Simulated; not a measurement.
# C (Fd-3m): H_i (antibonding, by C), q = −1, part 2 of 2

Aim: the structure, spin and electronic states of H_i (antibonding, by C) in C (Fd-3m) with charge −1. The model is a cell of 128 host atoms with 1 H put in.

Plane-wave PAW DFT, PBEsol; relaxation and single points of a defect supercell at fixed charge in a uniform background.

So far: The structure; Relaxing the atoms, PBEsol.

**3. Single point on the relaxed structure**

Level of this step: plane-wave PAW DFT, PBEsol; single point of a charged defect supercell on the structure relaxed with PBEsol; PAW set soft_1.

The relaxed structure is kept and the sampling changed to a 2×2×2 shifted mesh. This run also reports how far each state near the gap is spread.

The sampling is now a 2×2×2 shifted mesh.

Input file qm1.point/input.yaml:

```yaml
crystal:
  checkpoint: "../qm1.relax.run"
  host: checkpoint
total_charge: -1
basis:
  ecutwfc: 420
  xc_grid: 2
hamiltonian:
  xc: pbesol
  pseudopotentials: { kind: paw, paw: { folder: soft_1 }, xc_functional: pbe }
kpoints:
  mp_grid: { grid: [2, 2, 2], shift: [0.5, 0.5, 0.5] }
scf:
  occupations: { method: fermi_dirac, width: 0.01 }
  max_iter: 80
output:
  forces: true
  eigenvalues: true
  charged_corrections:
    epsilon: 5.87
    static_epsilon: 5.87
    defect_position: [0.633796, 0.455401, 0.455401]
  eigenstates: { localisation: true }
  populations: true
  band_densities: [{ bands: [v1, v1] }, { bands: [c1, c1] }]
  write_density: true
  write_potential: true
  volumetric_format: npy
checkpoint:
  read: "../qm1.relax.run"
  write: "../qm1.point.run"
  compress: false
  write_wavefunctions: false
  write_every: 100000
```

The run is started by

```console
$ dft run input.yaml --threads 4 --pin off --max-ram 7536MiB --backend cpu --events-out ev --progress --plain --runs-dir out
```

Numbers of over 12 decimals in the logs are rounded to 6 here.

What it wrote:

```text
[...]
Warning: at least one further symmetry operation maps every atom of the structure, as the run holds it, onto an atom to within 3.87e-5 (fractional), and is not used: no operation is sought that the atoms, as the run holds them, miss by more than 2.00e-5, [...]
crystal.checkpoint: the structure is that of <dir>, a `relax` run, at its step 10: its result, under pbesol at a charge of -1 e; 129 atoms read, 0 with a starting moment; crystal.structure_sha256 for this input is
[...]
Crystal: 129 atoms, lattice volume = 655.391 Å³
Basis set: ecut = 420 eV, 12675 PW (Γ), exchange–correlation on 144×144×144 points (8 copies of the dense FFT grid, shifted against one another)
Bands: 386, of which v1, the nominal top of the filled ones, is band 257 counted from 1 (256 counted from 0)
Symmetry: 1 space group operations
[...]
k-points: 4 of 8 (time reversal used)
[...]
iter 1 solved again at ethr=4.97e-6 eV; its pass at ethr=3.10e-3 eV (dr2=2.56e-2 eV) is discarded
[...]
SCF iter   6: F=-31554.999875 eV  HF=-31554.999875 eV  |F-HF|=1.06e-8  |Δ(HF+E_count)|=   4.43e-8  Δρ=2.04e-6  dr2=2.50e-8  ethr=1.95e-11  ⟨swp⟩=15.5  Hψ=10204  notcnv=0
SCF 1 converged in 6 iterations: F = -31554.999875 eV  dr2 = 2.50e-8
[...]
SCF converged after 6 iterations
Free energy (F): -31554.999875 eV
[...]
Internal energy: -31554.999875 eV  (E = F + TS)
E sigma→0 (E₀):  -31554.999875 eV
Fermi energy:    19.272106 eV
[...]
--- Forces (eV/Å), atoms counted from 1 ---
  atom   1  C      0.05535079     0.02855630     0.02787090
  atom   2  C     -0.03238259    -0.04508975    -0.04453151
  [... 75 atoms left out ...]
  atom  78  C     -0.10194262    -0.09990878    -0.22219103
  [... 5 atoms left out ...]
  atom  84  C     -0.10231544    -0.22193009    -0.10121480
  atom  85  C      0.16411112    -0.06327126    -0.06322657
  atom  86  C     -0.00129311     0.02658689     0.02467596
  [... 21 atoms left out ...]
  atom 108  C     -0.22430954    -0.10476053    -0.10450361
  atom 109  C     -0.06053739     0.16050871    -0.06252641
  [... 5 atoms left out ...]
  atom 115  C     -0.06354487    -0.06448544     0.16156645
  atom 116  C      0.02777038     0.02283263     0.00001027
  atom 117  C      0.05417319     0.05128407     0.05079812
  [... 11 atoms left out ...]
  atom 129  H      0.06799490     0.07910422     0.08170627
  max |Σ_I F_I| component: 2.03e-6 eV/Å
--- Charged-cell corrections in eV (Makov–Payne, q = -1.000 e, ε = 5.870) ---
[...]
E_corr1          = +0.407840  (monopole, q²α_M/2εL)
[...]
--- Band table (eV) ---
[...]
[... further k-points left out ...]
--- Löwdin populations: 129 sites ---
  site symbol       q [e]
     0      C      3.9923
     1      C      3.9934
  [... 75 atoms left out ...]
    77      C      4.0000
  [... 5 atoms left out ...]
    83      C      4.0000
    84      C      4.0055
    85      C      4.0003
  [... 21 atoms left out ...]
   107      C      3.9999
   108      C      4.0054
  [... 5 atoms left out ...]
   114      C      4.0054
   115      C      4.0003
   116      C      4.0030
  [... 11 atoms left out ...]
   128      H      0.9848
  spilling = 0.003397 (of n_electrons = 514.000000)
--- Band densities, each state counted as filled ---
  window                                       electrons  max residual (eV)  cut levels
  bands: [v1, v1]                               2.000000             3.1e-9           0
  bands: [c1, c1]                               2.000000             2.0e-4           1
```

Elapsed: 2 min, on 4 threads of Arm Neoverse V1, shared host; peak memory 4.6 GiB.

Under PBEsol at a 2×2×2 shifted mesh the largest force component on this structure is 0.26 eV/Å, so it isn't at rest in these settings.

From eigenstates.tsv, first k-point; energies on the run's zero. The participation number counts the atoms that a state is spread over, of 129; bands count from 0.

```tsv
spin	band	energy (eV)	occupation	participation	largest share on	share
both	251	13.907	2.00	124.7	C109	0.01
both	252	13.908	2.00	124.6	C85	0.01
both	253	14.494	2.00	124.8	C117	0.01
both	254	15.040	2.00	126.0	C109	0.01
both	255	15.040	2.00	126.0	C85	0.01
both	256	18.446	2.00	11.3	H129	0.27
both	257	20.014	0.00	120.3	C22	0.01
both	258	20.014	0.00	120.2	C120	0.01
both	259	20.028	0.00	122.9	C34	0.01
both	260	20.055	0.00	121.0	C64	0.01
both	261	20.055	0.00	121.0	C8	0.01
```

Under PBEsol at the first k-point of a 2×2×2 shifted mesh, the highest filled state is spread over 11 of 129 atoms, and the lowest empty one, 1.57 eV above it, is spread over 120 of 129 atoms.

Löwdin populations of the atoms near the centre, and their excess over far atoms of the same element, which can also hold differences between inequivalent host sites (the log counts sites from 0):

```tsv
atom	distance from the centre (Å)	electrons	excess
H129	0.42	0.985	-
C85	1.04	4.006	0.013
C84	1.54	4.000	0.008
C78	1.54	4.000	0.007
C86	1.55	4.000	0.008
C115	1.66	4.005	0.013
C109	1.66	4.005	0.013
C117	1.66	4.003	0.011
```

Smooth density of the highest filled band in the ac plane at fractional y = 0.455, through the centre, with atoms of C and H within 0.45 Å of it.

Ten steps, logarithmic in the rise over the least value, from '_' (0.00 × 1e-1 Å⁻³) to '@' (9.18 × 1e-1 Å⁻³), each cell a mean:
```
______________________________________________________
______________________________________________________
______________________________________________________
______________________________________________________
______________________________________________________
______________________________________________________
______________________________________________________
______________________________________________________
__________________....____............______..________
__________________....__..::::............__....______
__________________....__..::..__........::..__..______
________________________..::....==++++--..::..________
__________________________::....++%%%%##==..::..______
__________________________....__==%%@@@@**......______
____________________________......++##%%**::__....____
______________________________......--++==::__....____
________________________________..........__......____
__________________________________....::::::::....____
______________________________________....::....______
______________________________________________________
__________________________________________......______
____________________________________________......____
______________________________________________________
______________________________________________________
```
Columns run along a (9.8 Å), rows up along c (9.8 Å). Atoms in or near the plane, at fractional coordinates: C at (0.00, 0.00), C at (0.00, 0.25), C at (0.00, 0.50), C at (0.00, 0.75), C at (0.25, 0.00), C at (0.25, 0.25), C at (0.25, 0.50), C at (0.25, 0.75), C at (0.50, 0.00), C at (0.50, 0.25), C at (0.50, 0.50), C at (0.50, 0.75), C at (0.75, 0.00), C at (0.75, 0.25) and more.

Smooth density of the lowest empty band in the ac plane at fractional y = 0.455, through the centre, with atoms of C and H within 0.45 Å of it.

Ten steps, logarithmic in the rise over the least value, from '0' (0.10 × 1e-3 Å⁻³) to '9' (9.69 × 1e-3 Å⁻³), each cell a mean:
```
877777778888888777778788888
766677766678876677776667888
753467776666766677775457888
864346777765555777776346789
876557888754467767787435789
988778899865789865799876789
999888999876789976689988789
888888888876678876667888888
667788887654567777654688887
645677876653467777765578888
742456887543578766788666789
975557888753579964689864589
987777888875578974368875578
787777778776667763025776567
567777767776666764444577666
767777766775676676787678778
876667764564577666799877789
965667865555667766688876679
754678875777766666566655567
544678865678765566654333566
655678776777765666775344677
877667877776764677787556788
987766877765565467888767789
988777777777777666788877889
```
Columns run along a (9.8 Å), rows up along c (9.8 Å). Atoms in or near the plane, at fractional coordinates: C at (0.00, 0.00), C at (0.00, 0.25), C at (0.00, 0.50), C at (0.00, 0.75), C at (0.25, 0.00), C at (0.25, 0.25), C at (0.25, 0.50), C at (0.25, 0.75), C at (0.50, 0.00), C at (0.50, 0.25), C at (0.50, 0.50), C at (0.50, 0.75), C at (0.75, 0.00), C at (0.75, 0.25) and more.

Electrostatic potential energy in the ac plane at fractional y = 0.455, through the centre, with atoms of C and H within 0.45 Å of it. With pseudopotentials it is smooth inside the atoms' cores, unlike the true potential.

Ten even steps from '0' (-30 eV) to '9' (15 eV), each cell a mean:
```
436999733799963489985358998
988999988899998899999889999
999999999999999999999999999
898898789899878989877888987
268996237998523799841489973
017997202899610489950059984
436999733799963489985358998
988999988899998899999889999
999999999999999999999999999
898898789999878999988999987
268996236999623799842589973
017997202899710389850069984
436999733799963487675259998
988999988899998897358889999
999999999999999999879999999
898898789899878999877899987
268996226998523799841489973
017997202899610499950069984
436999733799963489985369998
988999988899998899999889999
999999999999999999999999999
898898789899878989988999987
268996227998513799841489973
017997202899610489950059983
```
Columns run along a (9.8 Å; values clipped at the 3rd and 97th percentile), rows up along c (9.8 Å). Atoms in or near the plane, at fractional coordinates: C at (0.00, 0.00), C at (0.00, 0.25), C at (0.00, 0.50), C at (0.00, 0.75), C at (0.25, 0.00), C at (0.25, 0.25), C at (0.25, 0.50), C at (0.25, 0.75), C at (0.50, 0.00), C at (0.50, 0.25), C at (0.50, 0.50), C at (0.50, 0.75), C at (0.75, 0.00), C at (0.75, 0.25) and more.

**4. Outcome**

```yaml
charge: −1
total_moment: none, the run has no spin polarisation
energy_gained_in_the_first_finished_relaxation_of_this_state_as_set_up: 9.79 eV, from the start as set up
largest_displacement_from_the_places_given_at_the_start: 0.42 Å
neighbours_of_h129: C 1.46, C 1.46, C 1.46, C 1.48, C 1.74, C 1.74, C 1.74, C 1.76, C 1.76, C 1.76 Å
correction_by_place_levels_image_charge_and_alignment_pbesol: 0.33 eV
highest_filled_state_at_the_first_k_point: spread over 11 of 129 atoms
lowest_empty_state_at_the_first_k_point: 1.57 eV above it, spread over 120 of 129 atoms
```

In words: At charge −1 the cell relaxes by 9.79 eV from its start (a figure that depends in part on that start) in its first finished relaxation; after the last one (PBEsol) atoms stand up to 0.42 Å from the places given at the start; at the first k-point the highest filled state is spread over 11 of 129 atoms and the lowest empty one lies 1.57 eV above it. place-levels (PBEsol) holds charge −1 at 0 μB, and puts (0/−1) at 3.75 eV above the valence top, with a gap of 4.21 eV. The energy fell by 9.787 eV from the randomly displaced start; against the sites as typed, H129 ends farthest off, by 0.42 Å, once the mean shift is taken out. Against a neutral run at the same places, place-levels reads the difference in charge as narrow (1.34 Å where it is widest against the cell, wide from 1.38 Å); the carrier so read can be that of either run. Limits: PBEsol makes the gap too small and tends to spread out bound carriers; force components of up to 0.26 eV/Å remain in a run at the final settings.

[Logs are printed without paths, hosts, clocks, repeated set-up lines and the standing remarks that a program may print on its own settings, such as how far it seeks lower states.]

[Hosts, paths, dates, database ids (printed as entryN), source tags and the programs' standing remarks are cut or masked in the printed files.]

[A defect's name tells the site on which it was built; relaxed atoms can leave that site.]

[For some hosts the program warned that the k-mesh of the response run may be too coarse for force constants and the static dielectric constant; such warnings are not shown here.]
